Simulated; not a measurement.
# Be_Sr (0) in a 54-atom cell of SrO (Fm-3m), part 2 of 2

Wanted: the geometry of Be_Sr at charge 0 in SrO (Fm-3m), and the states that it brings. We take a cell of 54 host atoms with 1 Sr taken out and 1 Be put in.

Plane-wave PAW DFT, r2SCAN and PBEsol; relaxation and single points of a defect supercell.

So far: Starting point; Relaxation, r2SCAN.

**3. Single point**

Level of this step: plane-wave PAW DFT, r2SCAN; single point of a neutral defect supercell on the structure relaxed with r2SCAN; PAW set soft_1.

The relaxed structure is kept and the sampling changed to a 2×2×2 shifted mesh. This run also reports how far each state near the gap is spread.

The sampling is now a 2×2×2 shifted mesh.

The input, q0.point/input.yaml:

```yaml
crystal:
  checkpoint: "../q0.relax.run"
  host: checkpoint
basis:
  ecutwfc: 500
  xc_grid: 2
hamiltonian:
  xc: r2scan
  pseudopotentials: { kind: paw, paw: { folder: soft_1 } }
kpoints:
  mp_grid: { grid: [2, 2, 2], shift: [0.5, 0.5, 0.5] }
scf:
  occupations: { method: fermi_dirac, width: 0.01 }
  max_iter: 80
output:
  forces: true
  eigenvalues: true
  charged_corrections:
    epsilon: 3.86
    static_epsilon: 21.43
    defect_position: [0.5, 0.5, 0.5]
  eigenstates: { localisation: true }
  populations: true
  band_densities: [{ bands: [v1, v1] }, { bands: [c1, c1] }]
  write_density: true
  write_potential: true
  volumetric_format: npy
  elf: true
checkpoint:
  read: "../q0.relax.run"
  write: "../q0.point.run"
  compress: false
  write_wavefunctions: false
  write_every: 100000
```

Command:

```
$ dft run input.yaml --threads 4 --pin off --max-ram 15073MiB --backend cpu --events-out ev --progress --plain --runs-dir out
```

Numbers of over 12 decimals in the logs are rounded to 6 here.

Log:

```text
[...]
crystal.checkpoint: the structure is that of <dir>, a `relax` run, at its step 12: its result, under r2scan at a charge of 0 e; 54 atoms read, 0 with a starting moment; crystal.structure_sha256 for this input is
[...]
Crystal: 54 atoms, lattice volume = 927.516 Å³
Basis set: ecut = 500 eV, 23505 PW (Γ), exchange–correlation on 160×160×160 points (8 copies of the dense FFT grid, shifted against one another)
Bands: 266, of which v1, the nominal top of the filled ones, is band 212 counted from 1 (211 counted from 0)
Symmetry: 1 space group operations
[...]
k-points: 4 of 8 (time reversal used)
[...]
SCF iter   1: F=—  HF=-107966.893104 eV  |F-HF|=—  |Δ(HF+E_count)|=         —  Δρ=4.98e-4  dr2=2.40e-3  dr2_τ=1.26e-4  ethr=2.75e-7  ⟨swp⟩=12.5  Hψ=10406  notcnv=0  defer=6
eigensolver tolerance schedule calibrated: the retry pair's looser diagonalisation under-reported the residual by θ = 0.51 (0.13/decade); [...]
[...]
SCF iter   2: F=—  HF=-107966.892593 eV  |F-HF|=—  |Δ(HF+E_count)|=   5.11e-4  Δρ=2.46e-4  dr2=2.58e-4  dr2_τ=9.64e-5  ethr=2.75e-7  ⟨swp⟩=2.0  Hψ=1956  notcnv=0  defer=4
[...]
SCF iter   6: F=-107966.894274 eV  HF=-107966.894274 eV  |F-HF|=2.78e-9  |Δ(HF+E_count)|=   5.94e-8  Δρ=1.84e-6  dr2=2.21e-8  dr2_τ=4.52e-9  ethr=1.47e-11  ⟨swp⟩=17.2  Hψ=10124  notcnv=0
SCF 1 converged in 6 iterations: F = -107966.894274 eV  dr2 = 2.21e-8
[...]
SCF converged after 6 iterations
Free energy (F): -107966.894274 eV
[...]
Internal energy: -107966.894274 eV  (E = F + TS)
E sigma→0 (E₀):  -107966.894274 eV
Fermi energy:    9.280526 eV
[...]
--- Forces (eV/Å), atoms counted from 1 ---
  atom   1  Sr     0.00105969     0.00027689     0.00033888
  atom   2  O      0.00386860     0.00321433    -0.00006724
  [... 22 atoms left out ...]
  atom  25  Sr    -0.00420219    -0.00381368     0.00251085
  [... 1 atom left out ...]
  atom  27  Be    -0.00725015    -0.00717793    -0.00267635
  [... 2 atoms left out ...]
  atom  30  O     -0.00637594    -0.00745274    -0.01482200
  atom  31  Sr    -0.00010237    -0.00195338     0.00188781
  [... 2 atoms left out ...]
  atom  34  O      0.00167828     0.00543034     0.00076512
  [... 1 atom left out ...]
  atom  36  O      0.01556707     0.00434925     0.00993547
  [... 6 atoms left out ...]
  atom  43  Sr    -0.00243996     0.00041888     0.00202495
  [... 2 atoms left out ...]
  atom  46  O      0.00449096     0.00218444     0.00034635
  [... 1 atom left out ...]
  atom  48  O      0.00459915     0.01648030     0.01060670
  [... 3 atoms left out ...]
  atom  52  O      0.00042045     0.00055385    -0.00758907
  [... 2 atoms left out ...]
  max |Σ_I F_I| component: 3.31e-3 eV/Å
--- Band table (eV) ---
[...]
[... further k-points left out ...]
--- Löwdin populations: 54 sites ---
  site symbol       q [e]
     0     Sr      8.3325
     1      O      7.3749
  [... 22 atoms left out ...]
    24     Sr      8.3266
  [... 1 atom left out ...]
    26     Be      0.4561
  [... 2 atoms left out ...]
    29      O      7.3716
    30     Sr      8.3266
  [... 2 atoms left out ...]
    33      O      7.3842
  [... 1 atom left out ...]
    35      O      7.3716
  [... 6 atoms left out ...]
    42     Sr      8.3266
  [... 2 atoms left out ...]
    45      O      7.3842
  [... 1 atom left out ...]
    47      O      7.3716
  [... 3 atoms left out ...]
    51      O      7.3843
  [... 2 atoms left out ...]
  spilling = 0.018470 (of n_electrons = 424.000000)
--- Band densities, each state counted as filled ---
  window                                       electrons  max residual (eV)  cut levels
  bands: [v1, v1]                               2.000000             1.1e-9           0
  bands: [c1, c1]                               2.000000             1.3e-4           0
```

It took 2.5 min on 4 threads of Arm Neoverse V1, shared host; peak memory 5.6 GiB.

Under r2SCAN at a 2×2×2 shifted mesh the largest force component on this structure is 0.02 eV/Å.

From eigenstates.tsv, first k-point; energies on the run's zero. The participation number counts the atoms that a state is spread over, of 54; bands count from 0.

| spin | band | energy (eV) | occupation | participation | largest share on | share |
| --- | --- | --- | --- | --- | --- | --- |
| both | 206 | 7.053 | 2.00 | 23.7 | O46 | 0.08 |
| both | 207 | 7.083 | 2.00 | 22.4 | O46 | 0.09 |
| both | 208 | 7.103 | 2.00 | 23.3 | O6 | 0.08 |
| both | 209 | 7.111 | 2.00 | 25.0 | O52 | 0.09 |
| both | 210 | 7.207 | 2.00 | 5.8 | O34 | 0.29 |
| both | 211 | 7.216 | 2.00 | 5.5 | O52 | 0.39 |
| both | 212 | 11.563 | 0.00 | 47.3 | Sr5 | 0.03 |
| both | 213 | 11.579 | 0.00 | 46.5 | Sr17 | 0.03 |
| both | 214 | 11.596 | 0.00 | 46.3 | Sr5 | 0.03 |
| both | 215 | 11.852 | 0.00 | 50.1 | Sr17 | 0.03 |
| both | 216 | 12.003 | 0.00 | 45.0 | Sr17 | 0.04 |

Under r2SCAN at the first k-point of a 2×2×2 shifted mesh, the highest filled state is spread over 5 of 54 atoms, and the lowest empty one, 4.35 eV above it, is spread over 47 of 54 atoms.

Valence electrons by atom (Löwdin), nearest atoms first, with the excess over far atoms of the same element, which can also hold differences between inequivalent host sites (the log counts sites from 0):

| atom | distance from the centre (Å) | electrons | excess |
| --- | --- | --- | --- |
| Be27 | 1.13 | 0.456 | - |
| O36 | 2.12 | 7.372 | -0.002 |
| O30 | 2.12 | 7.372 | -0.002 |
| O48 | 2.12 | 7.372 | -0.002 |
| O34 | 2.83 | 7.384 | 0.011 |
| O52 | 2.83 | 7.384 | 0.011 |
| O46 | 2.83 | 7.384 | 0.011 |
| Sr31 | 3.54 | 8.327 | -0.004 |

Smooth density of the highest filled band in the ac plane at fractional y = 0.500, through the centre, with atoms of Sr and Be within 0.45 Å of it.

Ten steps, logarithmic in the rise over the least value, from '0' (0.01 × 1e-3 Å⁻³) to '9' (2.87 × 1e-3 Å⁻³), each cell a mean:
```
1121100000001210134431000123443
1134420000001320023432000112333
1146642011112452222322101211122
0035532123432342452111001111000
0013323234555320353100000112100
0000012224676520121000000122100
0000012222567641221100000123210
1000112333334543344321001134443
3101112344443444455432110124565
5223222234444443455432222313566
5347634333344333234433344674356
3347856655654321124555556588533
1135745657887642135678766657642
2123414536899875345789985453333
3223311214799987666789997423112
2212221112579988788888987522101
1110111111146777889988776411110
0000000111212444679998666522110
0000000011123555556776568752111
1112202211111465664444367645311
3322312322222478765311134279743
4432110112333357863110000168754
3432000001234334553100000135543
2332100000023321233210000123432
```
Columns run along a (10.9 Å), rows up along c (10.9 Å). Atoms in or near the plane, at fractional coordinates: Sr at (0.16, 0.17), Sr at (0.17, 0.50), Sr at (0.16, 0.84), Sr at (0.50, 0.18), Be at (0.46, 0.63), Sr at (0.50, 0.84), Sr at (0.82, 0.18), Sr at (0.82, 0.50), Sr at (0.83, 0.83).

Smooth density of the lowest empty band in the ac plane at fractional y = 0.500, through the centre, with atoms of Sr and Be within 0.45 Å of it.

Ten steps, logarithmic in the rise over the least value, from '0' (0.03 × 1e-3 Å⁻³) to '9' (5.87 × 1e-3 Å⁻³), each cell a mean:
```
7777888887788887888888778887777
7777898887788887888888888888888
8886689987788975788889998888888
8888448987778984588888999348988
8889978987777899888888888868998
8888998877666788998888888999999
8888887765566666778888888888888
8888877654455655566778888888777
7889887654333444445677898887777
7789997654322233334557899987777
7789998765321222222346799998777
7789857876432101001345788479877
7778876887643200001245688768887
7777899998765422112245678999987
7777788988776544443445677899987
7777788887777765555555677788888
8888888777778877777776677888888
8899998777778887888888778888888
8999888887778886898888886789888
8899627988888983588888887358988
8888877999889998788877889868988
8888899999998888898777788998888
7777888888888888888877778888777
7777788877888887888877777777777
```
Columns run along a (10.9 Å), rows up along c (10.9 Å). Atoms in or near the plane, at fractional coordinates: Sr at (0.16, 0.17), Sr at (0.17, 0.50), Sr at (0.16, 0.84), Sr at (0.50, 0.18), Be at (0.46, 0.63), Sr at (0.50, 0.84), Sr at (0.82, 0.18), Sr at (0.82, 0.50), Sr at (0.83, 0.83).

Electrostatic potential energy in the ac plane at fractional y = 0.500, through the centre, with atoms of Sr and Be within 0.45 Å of it. With pseudopotentials it is smooth inside the atoms' cores, unlike the true potential.

Ten even steps from '_' (-145 eV) to '@' (13 eV), each cell a mean:
```
@@@@@@@@@@@@@@@@@@@@@@@@@@@@@@@@@@@@@@@@@@@@@@@@@@@@@@@@@@@@@@
@@@@%%%%##%%@@@@@@@@@@@@@@%%##%%@@@@@@@@@@@@@@%%%%%%@@@@@@@@@@
@@@@%%==::--##@@@@@@@@@@@@**::::++%%@@@@@@@@@@%%++--++%%@@@@@@
@@@@%%++____::##@@@@@@@@@@##::____++%%@@@@@@@@%%--____==%%@@@@
@@@@@@%%==..::**@@@@@@@@@@@@**--..==%%@@@@@@@@@@##--__::##@@@@
@@@@@@@@%%####%%@@@@@@@@@@@@@@%%####%%@@@@@@@@@@@@%%****%%@@@@
@@@@@@@@@@@@@@@@@@@@@@@@@@@@@@@@@@@@@@@@@@@@@@@@@@@@@@@@@@@@@@
@@@@@@@@@@@@@@@@@@@@@@@@@@@@@@@@@@@@@@@@@@@@@@@@@@@@@@@@@@@@@@
@@@@@@@@@@@@@@@@@@@@@@@@%%%%%%@@@@@@@@@@@@@@@@@@@@@@@@@@@@@@@@
@@@@@@%%%%%%@@@@@@@@@@@@@@%%##%%@@@@@@@@@@@@@@%%%%%%@@@@@@@@@@
@@@@%%##====##@@@@@@@@@@@@@@%%@@@@@@@@@@@@@@@@##====**%%@@@@@@
@@@@@@##..__..**@@@@@@@@@@@@@@@@@@@@@@@@@@@@@@##::____++%%@@@@
@@@@@@%%++..__==%%@@@@@@@@@@@@@@@@@@@@@@@@@@@@%%**..__--##@@@@
@@@@@@@@@@##****%%@@@@@@@@@@@@@@@@@@@@@@@@@@@@@@@@##****%%@@@@
@@@@@@@@@@@@@@@@@@@@@@@@@@@@@@@@@@@@@@@@@@@@@@@@@@@@@@@@@@@@@@
@@@@@@@@@@@@@@@@@@@@@@@@@@@@@@@@@@@@@@@@@@@@@@@@@@@@@@@@@@@@@@
@@@@@@@@@@@@@@@@@@@@@@@@@@@@@@@@@@@@@@@@@@@@@@@@@@@@@@@@@@@@@@
@@@@@@%%%%%%@@@@@@@@@@@@@@%%##%%@@@@@@@@@@@@@@%%##%%@@@@@@@@@@
@@@@%%++::==##@@@@@@@@@@@@**::::++%%@@@@@@@@@@**--::++%%@@@@@@
@@@@%%++____::##@@@@@@@@@@##::____++%%@@@@@@@@##::____++%%@@@@
@@@@@@%%==....++%%@@@@@@@@@@**--..==%%@@@@@@@@@@##--..==##@@@@
@@@@@@@@%%##**##@@@@@@@@@@@@@@%%####%%@@@@@@@@@@@@%%####%%@@@@
@@@@@@@@@@@@@@@@@@@@@@@@@@@@@@@@@@@@@@@@@@@@@@@@@@@@@@@@@@@@@@
@@@@@@@@@@@@@@@@@@@@@@@@@@@@@@@@@@@@@@@@@@@@@@@@@@@@@@@@@@@@@@
```
Columns run along a (10.9 Å; values clipped at the 3rd and 97th percentile), rows up along c (10.9 Å). Atoms in or near the plane, at fractional coordinates: Sr at (0.16, 0.17), Sr at (0.17, 0.50), Sr at (0.16, 0.84), Sr at (0.50, 0.18), Be at (0.46, 0.63), Sr at (0.50, 0.84), Sr at (0.82, 0.18), Sr at (0.82, 0.50), Sr at (0.83, 0.83).

**4. Single point, PBEsol**

PBEsol on the same structure is run to see how far the result rests on the functional, though not on the errors that semilocal functionals share; the sampling changes too, to one point at (¼, ¼, ¼), so differences hold both changes.

The sampling is now one point at (¼, ¼, ¼).

The input, q0.pbesol/input.yaml:

```yaml
crystal:
  checkpoint: "../q0.relax.run"
  host: checkpoint
basis:
  ecutwfc: 420
  xc_grid: 2
hamiltonian:
  xc: pbesol
  pseudopotentials: { kind: paw, paw: { folder: soft_1 }, xc_functional: pbe }
kpoints:
  mp_grid: { grid: [1, 1, 1], shift: [0.25, 0.25, 0.25] }
scf:
  occupations: { method: fermi_dirac, width: 0.01 }
  max_iter: 80
output:
  forces: true
  eigenvalues: true
  charged_corrections:
    epsilon: 3.86
    static_epsilon: 21.43
    defect_position: [0.5, 0.5, 0.5]
checkpoint:
  write: "../q0.pbesol.run"
  compress: false
  write_wavefunctions: false
  write_every: 100000
```

Log:

```text
[...]
Crystal: 54 atoms, lattice volume = 927.516 Å³
Basis set: ecut = 420 eV, 18149 PW (Γ), exchange–correlation on 150×150×150 points (8 copies of the dense FFT grid, shifted against one another)
Bands: 266, of which v1, the nominal top of the filled ones, is band 212 counted from 1 (211 counted from 0)
Symmetry: 1 space group operations
[...]
k-points: 1
[...]
SCF iter   1: F=—  HF=-106128.407487 eV  |F-HF|=—  |Δ(HF+E_count)|=         —  Δρ=9.73e-2  dr2=8.50e1  ethr=3.10e-3  ⟨swp⟩=12.0  Hψ=1612  notcnv=0  defer=10
[...]
SCF iter   5: F=—  HF=-106111.320850 eV  |F-HF|=—  |Δ(HF+E_count)|=   1.52e-2  Δρ=1.51e-3  dr2=1.66e-2  ethr=2.09e-5  ⟨swp⟩=3.0  Hψ=378  notcnv=0  defer=27
[...]
Fermi energy:    9.245831 eV
[...]
--- Forces (eV/Å), atoms counted from 1 ---
  atom   1  Sr    -0.00893486    -0.00961346     0.00462309
  atom   2  O     -0.02673212    -0.02715577     0.02539581
  [... 22 atoms left out ...]
  atom  25  Sr     0.01322525     0.01369086    -0.00126050
  [... 1 atom left out ...]
  atom  27  Be     0.01471833     0.01474455    -0.01199035
  [... 2 atoms left out ...]
  atom  30  O     -0.00536090    -0.00626988    -0.08725717
  atom  31  Sr    -0.00012843     0.01291823    -0.01264572
  [... 2 atoms left out ...]
  atom  34  O     -0.00055449    -0.07563365    -0.00034940
  [... 1 atom left out ...]
  atom  36  O      0.08516300    -0.00866457     0.00522179
  [... 6 atoms left out ...]
  atom  43  Sr     0.01235768     0.00090588    -0.01252704
  [... 2 atoms left out ...]
  atom  46  O     -0.07618142    -0.00013931    -0.00074620
  [... 1 atom left out ...]
  atom  48  O     -0.00850230     0.08597749     0.00582417
  [... 3 atoms left out ...]
  atom  52  O     -0.00003137     0.00002861     0.07672868
  [... 2 atoms left out ...]
  max |Σ_I F_I| component: 1.57e-5 eV/Å
--- Band table (eV) ---
[...]
[key lines of the parts left out:]
SCF converged after 11 iterations
Free energy (F): -106111.318493 eV
```

Wall time 22 s (4 threads); peak memory 1.5 GiB.

Under PBEsol at one point at (¼, ¼, ¼) the largest force component on this structure is 0.09 eV/Å. Filled and empty levels lie 3.76 eV apart, against 4.34 eV under r2SCAN at the same k-points.

From the caveats of place-levels on the r2SCAN run of this state at a 2×2×2 shifted mesh, each cut to its opening words:

- charge 0: its alignment with the host at atomic sites is doubtful: the cell is too small to show whether the defect's potential has decayed: take a larger one
- charge 0: the far atoms show a dipole or second moment of the defect's charge, for which the correction takes or leaves out 0.183 eV: further moments aren't read, and [...]

**5. What came out**

```json
{"charge": "0", "total moment": "none, the run has no spin polarisation", "energy gained in the first finished relaxation of this state as set up": "4.43 eV, from the randomly displaced start", "largest displacement from the ideal sites (r2SCAN)": "1.12 Å", "neighbours of Be27 (r2SCAN)": "O 1.63, O 1.63, O 1.63, Sr 2.89, Sr 2.89, Sr 2.89 Å", "move of Be27 off its site": "1.12 Å", "highest filled state at the first k-point": "spread over 5 of 54 atoms", "lowest empty state at the first k-point": "4.35 eV above it, spread over 47 of 54 atoms"}
```

**Reading.** At charge 0 the cell relaxes by 4.43 eV from its start (a figure that depends in part on that start) in its first finished relaxation; after the last one (r2SCAN) atoms stand up to 1.12 Å from the ideal sites; at the first k-point the highest filled state is spread over 5 of 54 atoms and the lowest empty one lies 4.35 eV above it. place-levels (r2SCAN) holds charge 0 at 0 μB, and puts (+1/0) at 0.00 eV (with band filling) and (0/−1) at 4.63 eV (with band filling) above the valence top, with a gap of 3.80 eV. The energy fell by 4.431 eV from the randomly displaced start; against the sites as typed, Be27 ends farthest off, by 1.12 Å, once the mean shift is taken out. Be27 ends 1.13 Å from where it was put, so the defect's name tells the start alone. What this leaves open: r2SCAN makes the gap too small and tends to spread out bound carriers.

[Logs are printed without paths, hosts, clocks, repeated set-up lines and the standing remarks that a program may print on its own settings, such as how far it seeks lower states.]

[Hosts, paths, dates, database ids (printed as entryN), source tags and the programs' standing remarks are cut or masked in the printed files.]

[A defect's name tells the site on which it was built; relaxed atoms can leave that site.]

[For some hosts the program warned that the k-mesh of the response run may be too coarse for force constants and the static dielectric constant; such warnings are not shown here.]
